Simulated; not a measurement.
## EuZn2As2: which magnetic order is lowest

A self-consistent run ends on one state, which hangs on the start. Several orders of EuZn2As2 are therefore started and their energies compared.

Method: LDA with U = 6 eV on Eu f; plane-wave spin-polarised DFT, collinear, default PAW files, self-consistent single point.

The experiments to compare with:

“Canted antiferromagnetic order in EuZn2As2 single crystals” (2022, pmc:9427830) reports for EuZn2As2, trigonal, by VSM magnetization (single crystal from Sn flux, 2 K): moment (saturation moment per Eu) 7 μB [field-saturated moment, given as a rounded value matching the Eu2+ expectation].

### 1. The structure

It takes space group P-3m1 (No. 164, trigonal). The conventional cell has a = 4.207 Å, b = 4.207 Å, c = 7.088 Å, α = 90.00°, β = 90.00°, γ = 120.00°. Nearest to Eu lie 6 As at 3.08 Å. Nearest to Zn lie 4 As at 2.53 to 2.59 Å. Nearest to As lie 4 Zn at 2.53 to 2.59 Å and 3 Eu at 3.08 Å. Farther neighbours are not listed.

### 2. Run 1 (ferro +)

The first start has every moment pointing the same way.

File input.yaml:

```yaml
crystal:
  lattice:
    - [4.2070070711, 0.0, 0.0]
    - [-2.1035035355, 3.6433749974, 0.0]
    - [0.0, 0.0, 7.0875974526]
  atoms:
    - { symbol: Eu, position: [0.0, 0.0, 0.0], spin: 7.0 }
    - { symbol: Zn, position: [0.66666667, 0.33333333, 0.36750673] }
    - { symbol: Zn, position: [0.33333333, 0.66666667, 0.63249327] }
    - { symbol: As, position: [0.66666667, 0.33333333, 0.73305313] }
    - { symbol: As, position: [0.33333333, 0.66666667, 0.26694687] }
magnetization:
  spin_polarized: true
kpoints:
  mp_grid: { grid: [10, 10, 6] }
hamiltonian:
  xc: lda
  hubbard: { sites: [{ species: Eu, l: f, u_eff: 6.0 }] }
scf:
  occupations: { method: fermi_dirac, width: 0.15 }
  lower_state_search: "off"
checkpoint:
  write: ground.run
  compress: false
  write_wavefunctions: false
  write_every: 100000
```

The run is started by

```console
dft run input.yaml --threads 4 --pin off --max-ram 8192MiB --backend cpu --events-out ev --progress --plain --runs-dir out
```

Numbers of over 12 decimals in the logs are rounded to 6 here.

Log:

```text
Eu: projections on atomic orbitals take those of the free atom [Kr 4d10] 4f7 5s2 5p6 5d0 6s2, of charge +0.00 (hamiltonian.pseudopotentials.projection_atoms); the dataset's partial waves leave at most 1.0e-3 of an orbital's norm unspanned inside its sphere
Zn: projections on atomic orbitals take those of the free atom [Ar] 3d10 4s2, of charge +0.00 (hamiltonian.pseudopotentials.projection_atoms); the dataset's partial waves leave at most 6.8e-7 of an orbital's norm unspanned inside its sphere
As: projections on atomic orbitals take those of the free atom [Ar] 3d10 4s2 4p3, of charge +0.00 (hamiltonian.pseudopotentials.projection_atoms); the dataset's partial waves leave at most 1.7e-6 of an orbital's norm unspanned inside its sphere
band count auto-derived: 48, from the close of a first SCF at 47 (N_el = 71.0; filled up to band 36; 47 by the electrons, moments and atoms)
Engine: dft, aarch64-unknown-linux-gnu
Pseudopotentials: kind: paw
Pseudopotential: Eu, paw, valence charge 17, recommended cutoff 420 eV (normal), Eu.paw
Pseudopotential: Zn, paw, valence charge 12, recommended cutoff 420 eV (normal), Zn.paw
Pseudopotential: As, paw, valence charge 15, recommended cutoff 420 eV (normal), As.paw
Functional definition: SPW92
  exchange = slater_x
  correlation = pw_c
Crystal: 5 atoms, lattice volume = 108.637 Å³
Basis set: ecut = 420 eV, 2081 PW (Γ)
Bands: 47, of which v1, the nominal top of the filled ones, is band 36 counted from 1 (35 counted from 0)
Symmetry: 12 space group operations
Space group: P-3m1 (ITA 164), of the structure as read, at distance tolerance 4.8e-5 Å
Magnetic group: BNS 164.85 (UNI 1315), of the structure as read, at distance tolerance 4.8e-5 Å
k-points: 72 of 600
Non-local potential: Eu, projectors of the file, l = 0: 3, l = 1: 2, l = 2: 2, l = 3: 3
Non-local potential: Zn, projectors of the file, l = 0: 2, l = 1: 2, l = 2: 3, l = 3: 1
Non-local potential: As, projectors of the file, l = 0: 2, l = 1: 2, l = 2: 3, l = 3: 1
PAW form: soft (Blöchl's): semilocal exchange-correlation on the pseudo side does not see the compensation charge
PAW frozen core: Eu, regenerated for the run's functional, and the local potential with it (the file was generated under x = pbe(κ = 0.804, μ = 0.219515), c = pbe(β = 0.066725))
PAW frozen core: Zn, regenerated for the run's functional, and the local potential with it (the file was generated under x = pbe(κ = 0.804, μ = 0.219515), c = pbe(β = 0.066725))
PAW frozen core: As, regenerated for the run's functional, and the local potential with it (the file was generated under x = pbe(κ = 0.804, μ = 0.219515), c = pbe(β = 0.066725))
PAW one-centre angular grid: Eu, 590 points (default); XC on 64 Gauss nodes
PAW one-centre angular grid: Zn, 590 points (default); XC on 64 Gauss nodes
PAW one-centre angular grid: As, 590 points (default); XC on 64 Gauss nodes
Initial density: superposition of atomic densities (chi_scale 0.1, normalization cell)
Starting moments: Σ|m| = 7 μB on 1 of 5 sites
Initial wavefunctions: pseudopotential atomic-orbital guess
Functional: x = slater, c = lda
SCF iter   1: F=—  HF=-24608.406659 eV  |F-HF|=—  |Δ(HF+E_count)|=         —  Δρ=1.99e-1 (↑1.99e-1 ↓1.49e-1)  dr2=8.21e0  dr2_m=2.97e1  M=7.033 μB ∫|m|=7.531 μB  β_m=1.00  ethr=3.10e-3  ⟨swp⟩=6.0  Hψ=26527  notcnv=0
preconditioner: auto → Kerker (q_TF=auto, 2.542 Å⁻¹)  [metal: Δε(μ)=0.133 eV  Ē_g=10.389 eV  σ=0.150 eV  W_gap=0.21  n_scr=34 (ndim 8)  ℏωp=24.9 eV  f_vac=0.010  D(μ)=0.29/eV (n_scr^D=0)]
spin=Collinear: Kerker preconditioning applied to the charge; magnetization (m = ρ↑ − ρ↓) channel mixes plain (no charge-response kernel on spin).
SCF iter   2: F=—  HF=-24600.752975 eV  |F-HF|=—  |Δ(HF+E_count)|=    7.65e0  Δρ=3.79e-2 (↑3.79e-2 ↓1.81e-2)  dr2=3.32e0  dr2_m=5.52e-1  M=7.006 μB ∫|m|=7.328 μB  β_m=1.00  ethr=3.10e-3  ⟨swp⟩=3.5  Hψ=18972  notcnv=0  defer=13
SCF iter   3: F=—  HF=-24603.187613 eV  |F-HF|=—  |Δ(HF+E_count)|=    2.43e0  Δρ=9.01e-3 (↑9.01e-3 ↓7.38e-3)  dr2=9.30e-1  dr2_m=4.67e-3  M=7.001 μB ∫|m|=7.236 μB  β_m=1.00  ethr=3.10e-3  ⟨swp⟩=3.3  Hψ=13275  notcnv=0  defer=372
SCF iter   4: F=—  HF=-24605.374806 eV  |F-HF|=—  |Δ(HF+E_count)|=    2.19e0  Δρ=7.11e-3 (↑7.11e-3 ↓3.13e-3)  dr2=9.56e-2  dr2_m=1.10e-2  M=6.996 μB ∫|m|=7.199 μB  β_m=0.30  ethr=1.31e-3  ⟨swp⟩=3.8  Hψ=14518  notcnv=0  defer=379
SCF iter   5: F=—  HF=-24607.528258 eV  |F-HF|=—  |Δ(HF+E_count)|=    2.15e0  Δρ=4.10e-3 (↑2.03e-3 ↓4.10e-3)  dr2=5.39e-2  dr2_m=3.49e-3  M=6.998 μB ∫|m|=7.192 μB  β_m=1.00  ethr=1.35e-4  ⟨swp⟩=2.5  Hψ=13059  notcnv=0  defer=362
SCF iter   6: F=—  HF=-24608.151011 eV  |F-HF|=—  |Δ(HF+E_count)|=   6.23e-1  Δρ=2.36e-3 (↑2.36e-3 ↓1.97e-3)  dr2=2.46e-2  dr2_m=1.64e-3  M=6.996 μB ∫|m|=7.177 μB  β_m=1.00  ethr=7.59e-5  ⟨swp⟩=2.5  Hψ=13080  notcnv=0  defer=362
SCF iter   7: F=—  HF=-24608.404849 eV  |F-HF|=—  |Δ(HF+E_count)|=   2.54e-1  Δρ=2.76e-3 (↑2.76e-3 ↓8.91e-4)  dr2=8.49e-3  dr2_m=2.17e-3  M=6.994 μB ∫|m|=7.166 μB  β_m=0.30  ethr=3.47e-5  ⟨swp⟩=2.4  Hψ=13019  notcnv=0  defer=365
SCF iter   8: F=—  HF=-24608.505652 eV  |F-HF|=—  |Δ(HF+E_count)|=   1.01e-1  Δρ=1.16e-3 (↑1.16e-3 ↓1.09e-3)  dr2=2.81e-3  dr2_m=2.93e-4  M=6.996 μB ∫|m|=7.171 μB  β_m=1.00  ethr=1.20e-5  ⟨swp⟩=2.2  Hψ=11697  notcnv=0  defer=361
SCF iter   9: F=—  HF=-24608.558777 eV  |F-HF|=—  |Δ(HF+E_count)|=   5.31e-2  Δρ=5.84e-4 (↑5.53e-4 ↓5.84e-4)  dr2=6.67e-4  dr2_m=1.02e-4  M=6.995 μB ∫|m|=7.168 μB  β_m=1.00  ethr=3.96e-6  ⟨swp⟩=2.2  Hψ=13016  notcnv=0  defer=361
SCF iter  10: F=—  HF=-24608.582281 eV  |F-HF|=—  |Δ(HF+E_count)|=   2.35e-2  Δρ=3.61e-4 (↑3.61e-4 ↓2.40e-4)  dr2=2.73e-4  dr2_m=3.03e-5  M=6.995 μB ∫|m|=7.168 μB  β_m=0.30  ethr=9.39e-7  ⟨swp⟩=2.2  Hψ=11589  notcnv=0  defer=357
[...]
spin-set hold released at iteration 11 (settled: charge residual and site-moment steps within their bounds): the magnetisation degrees of freedom join the quasi-Newton model from the next iteration; the mixer history was flushed
[...]
SCF iter  13: F=—  HF=-24608.604268 eV  |F-HF|=—  |Δ(HF+E_count)|=   5.78e-3  Δρ=4.70e-4 (↑4.70e-4 ↓7.76e-5)  dr2=1.43e-4  dr2_m=7.26e-5  M=6.995 μB ∫|m|=7.166 μB  β_m=0.53  ethr=2.25e-8  ⟨swp⟩=3.0  Hψ=16876  notcnv=0  defer=357
SCF iter  14: F=—  HF=-24608.604190 eV  |F-HF|=—  |Δ(HF+E_count)|=   7.80e-5  Δρ=1.06e-4 (↑1.06e-4 ↓7.14e-5)  dr2=3.23e-6  dr2_m=7.48e-6  M=6.995 μB ∫|m|=7.167 μB  β_m=0.76  ethr=2.25e-8  ⟨swp⟩=2.5  Hψ=12088  notcnv=0  defer=357
SCF iter  15: F=—  HF=-24608.604193 eV  |F-HF|=—  |Δ(HF+E_count)|=   3.88e-6  Δρ=3.89e-5 (↑3.89e-5 ↓1.60e-5)  dr2=1.47e-6  dr2_m=6.15e-7  M=6.995 μB ∫|m|=7.167 μB  β_m=0.88  ethr=4.55e-9  ⟨swp⟩=2.0  Hψ=9300  notcnv=0  defer=357
SCF iter  16: F=—  HF=-24608.604193 eV  |F-HF|=—  |Δ(HF+E_count)|=   3.37e-8  Δρ=8.03e-6 (↑8.03e-6 ↓7.64e-6)  dr2=3.16e-7  dr2_m=2.80e-9  M=6.995 μB ∫|m|=7.167 μB  β_m=0.74  ethr=2.07e-9  ⟨swp⟩=2.0  Hψ=11458  notcnv=0  defer=357
SCF iter  17: F=—  HF=-24608.604193 eV  |F-HF|=—  |Δ(HF+E_count)|=   1.39e-7  Δρ=3.82e-6 (↑3.82e-6 ↓3.67e-6)  dr2=1.56e-7  dr2_m=1.54e-9  M=6.995 μB ∫|m|=7.167 μB  β_m=0.87  ethr=4.46e-10  ⟨swp⟩=2.5  Hψ=12107  notcnv=0  defer=357
SCF iter  18: F=-24608.604193 eV  HF=-24608.604193 eV  |F-HF|=1.23e-7  |Δ(HF+E_count)|=   1.83e-8  Δρ=4.13e-6 (↑4.13e-6 ↓4.11e-6)  dr2=8.23e-8  dr2_m=6.66e-11  M=6.995 μB ∫|m|=7.167 μB  ethr=1.41e-10  ⟨swp⟩=8.7  Hψ=25111  notcnv=0
SCF 1, on 47 bands, converged in 18 iterations: F = -24608.604193 eV; the run's SCF on all bands comes behind
  greatest PAW one-centre occupation: 1.000 electrons in one spin orbital (limit 2), on the Eu atom at site 0 (counted from 0), in its partial waves of l = 0
The result of the SCF on 47 bands, without forces or a stress, told ahead of the SCF on all bands, whose result is the run's:
SCF converged after 18 iterations
Magnetization: 6.9955 μB (38.9977 up, 32.0023 down)
Absolute magnetization: 7.1657 μB (∫|ρ↑−ρ↓|, with the PAW one-centre terms)
Spin contamination: 0.0288 ħ² per cell (⟨S²⟩ above its minimum at these occupations)
Per-site moments (μB) at R_I (Å): [(6.879437, 1.270028), (-0.00557303, 1.044172), (-0.00557303, 1.044172), (-0.023815, 1.044172), (-0.023815, 1.044172)]
Free energy (F): -24608.604193 eV
Harris-Foulkes:  -24608.604193 eV  (|F-HF|=1.23e-7)
Internal energy: -24608.583807 eV  (E = F + TS)
E sigma→0 (E₀):  -24608.594000 eV
Entropy (-TS):   -0.020386 eV (-4.077 meV/atom)
Fermi energy:    10.287991 eV
--- Per-component energies (eV) ---
  E_band       = -409.393826
  E_kinetic    = 823.527587
  E_local      = -8810.724599  (includes V_loc(G=0)·N_el)
  E_nonlocal   = 387.040939
  E_hartree    = 4127.101142
  E_xc         = -605.264534
  E_vxc        = -469.570414  (∫ρ·V_xc dr)
  E_hubbard    = 0.138282  (on-site DFT+U / exact-exchange correction)
  E_vhub       = -20.669140  (the Hubbard potential's part of the band-sum identity)
  E_paw        = -13211.454522  (= ΣΔE_a)
  E_vpaw       = -573.215678  (= ΣTr[D̂ρ^β])
  E_aug_tail   = -0.000642  (compensation charges beyond the density's cutoff)
  E_ewald      = -7327.347093
  E_core_change = 8.399631  (= ΣΔE_core)
  E_smearing   = -0.020386  (= −TS)
  E_closure    = 0.000000  (closes the sum)
  Σ components = -24608.604193   (vs F -24608.604193, Δ=0.00e0)
--- Band table (eV; the first three rows and the last of 144) ---
  k-point 0 ↑: bands = [... 32 lower, 8.2145, 8.2988, 8.5633, 8.5633, 10.2132, 10.3685, 10.3685, 10.5871, ... 7 higher]
  k-point 1 ↑: bands = [... 32 lower, 8.2151, 8.2987, 8.6581, 8.6581, 9.4955, 10.1803, 10.1803, 10.3649, ... 7 higher]
  k-point 2 ↑: bands = [... 32 lower, 8.2168, 8.2987, 8.6604, 8.8918, 8.8918, 9.7944, 9.7944, 10.2729, ... 7 higher]
  k-point 71 ↓: bands = [... 32 lower, 12.1392, 12.2673, 14.2416, 14.5653, 14.6112, 15.0608, 15.8096, 16.3243, ... 7 higher]
Bands: 48, of which v1, the nominal top of the filled ones, is band 36 counted from 1 (35 counted from 0)
Initial density: handed on by an earlier stage of this run
Starting moments: Σ|m| = 7 μB on 1 of 5 sites; this step starts from the density that it was given
iter 1 solved again at ethr=2.20e-7 eV; its pass at ethr=3.10e-3 eV (dr2=1.56e-4 eV) is discarded
SCF iter   1: F=—  HF=-24608.604194 eV  |F-HF|=—  |Δ(HF+E_count)|=         —  Δρ=4.13e-6 (↑4.09e-6 ↓4.13e-6)  dr2=8.48e-8  dr2_m=9.51e-11  M=6.995 μB ∫|m|=7.167 μB  β_m=0.30  ethr=2.20e-7  ⟨swp⟩=3.4  Hψ=46736  notcnv=0
eigensolver tolerance schedule: the retry pair's looser diagonalisation over-reported the residual by 1838.55 of it (diagonalisation noise at 0.15 of the residual, at the tolerance the schedule requests for it); recorded, not acted on — ethr = c·dr2/N_el stays at c = 1.0e-1
preconditioner: auto → Kerker (q_TF=auto, 2.542 Å⁻¹)  [metal: Δε(μ)=0.003 eV  Ē_g=12.123 eV  σ=0.150 eV  W_gap=0.00  n_scr=34 (ndim 8)  ℏωp=24.9 eV  f_vac=0.027  D(μ)=0.23/eV (n_scr^D=0)]
spin=Collinear: Kerker preconditioning applied to the charge; magnetization (m = ρ↑ − ρ↓) channel mixes plain (no charge-response kernel on spin).
SCF iter   2: F=—  HF=-24608.604193 eV  |F-HF|=—  |Δ(HF+E_count)|=   2.32e-7  Δρ=1.48e-6 (↑1.46e-6 ↓1.48e-6)  dr2=3.68e-8  dr2_m=1.01e-11  M=6.995 μB ∫|m|=7.167 μB  β_m=0.35  ethr=1.19e-10  ⟨swp⟩=7.8  Hψ=27140  notcnv=0
SCF iter   3: F=-24608.604193 eV  HF=-24608.604193 eV  |F-HF|=1.31e-8  |Δ(HF+E_count)|=   2.64e-9  Δρ=1.12e-6 (↑1.10e-6 ↓1.12e-6)  dr2=2.52e-8  dr2_m=4.54e-12  M=6.995 μB ∫|m|=7.167 μB  ethr=5.18e-11  ⟨swp⟩=1.7  Hψ=15601  notcnv=0
SCF 2 converged in 3 iterations: F = -24608.604193 eV  dr2 = 2.52e-8
SCF converged after 21 iterations (18 of them on 47 bands)
Magnetization: 6.9955 μB (38.9977 up, 32.0023 down)
Absolute magnetization: 7.1657 μB (∫|ρ↑−ρ↓|, with the PAW one-centre terms)
Spin contamination: 0.0288 ħ² per cell (⟨S²⟩ above its minimum at these occupations)
Per-site moments (μB) at R_I (Å): [(6.879437, 1.270028), (-0.00557292, 1.044172), (-0.00557292, 1.044172), (-0.023815, 1.044172), (-0.023815, 1.044172)]
Free energy (F): -24608.604193 eV
Harris-Foulkes:  -24608.604193 eV  (|F-HF|=1.31e-8)
Internal energy: -24608.583808 eV  (E = F + TS)
E sigma→0 (E₀):  -24608.594000 eV
Entropy (-TS):   -0.020386 eV (-4.077 meV/atom)
Fermi energy:    10.287963 eV
--- Per-component energies (eV) ---
  E_band       = -409.403426
  E_kinetic    = 823.526339
  E_local      = -8810.739381  (includes V_loc(G=0)·N_el)
  E_nonlocal   = 387.040529
  E_hartree    = 4127.113641
  E_xc         = -605.264016
  E_vxc        = -469.569713  (∫ρ·V_xc dr)
  E_hubbard    = 0.138282  (on-site DFT+U / exact-exchange correction)
  E_vhub       = -20.669139  (the Hubbard potential's part of the band-sum identity)
  E_paw        = -13211.451097  (= ΣΔE_a)
  E_vpaw       = -573.218374  (= ΣTr[D̂ρ^β])
  E_aug_tail   = -0.000642  (compensation charges beyond the density's cutoff)
  E_ewald      = -7327.347093
  E_core_change = 8.399631  (= ΣΔE_core)
  E_smearing   = -0.020386  (= −TS)
  E_closure    = -0.000000  (closes the sum)
  Σ components = -24608.604193   (vs F -24608.604193, Δ=0.00e0)
--- Band table (eV; the first three rows and the last of 144) ---
  k-point 0 ↑: bands = [... 32 lower, 8.2145, 8.2987, 8.5633, 8.5633, 10.2132, 10.3685, 10.3685, 10.5870, ... 8 higher]
  k-point 1 ↑: bands = [... 32 lower, 8.2151, 8.2987, 8.6581, 8.6581, 9.4954, 10.1802, 10.1802, 10.3649, ... 8 higher]
  k-point 2 ↑: bands = [... 32 lower, 8.2168, 8.2987, 8.6604, 8.8917, 8.8917, 9.7943, 9.7943, 10.2729, ... 8 higher]
  k-point 71 ↓: bands = [... 32 lower, 12.1392, 12.2673, 14.2415, 14.5653, 14.6112, 15.0608, 15.8096, 16.3243, ... 8 higher]
Occupation matrices written to <dir>
```

It took 27 s on 4 threads of Arm Neoverse V2, shared host; peak memory 0.94 GiB; 99 s of CPU time.

The column dr2 measures how far the density is from self-consistency, as an energy; F and HF (Harris–Foulkes) agree once it is small.

Site moment by atom:

| atom | site moment (μB) |
| --- | --- |
| Eu1 | 6.88 |
| Zn2 | -0.01 |
| Zn3 | -0.01 |
| As4 | -0.02 |
| As5 | -0.02 |

The run ends ferromagnetic, with moments up to 6.88 μB.

[end of part 1 of 2]

[Logs and program files are shortened in this print: banners, set-up blocks, solver, clock and traceback lines can be left out without a mark of their own.]

[Logs are printed without paths, hosts, clocks, repeated set-up lines and the standing remarks that a program may print on its own settings, such as how far it seeks lower states.]

[Hosts, paths, dates, database ids (printed as entryN), source tags and the programs' standing remarks are cut or masked in the printed files.]

[Where a cell is said to come from a database of computed structures, the database is the Materials Project.]
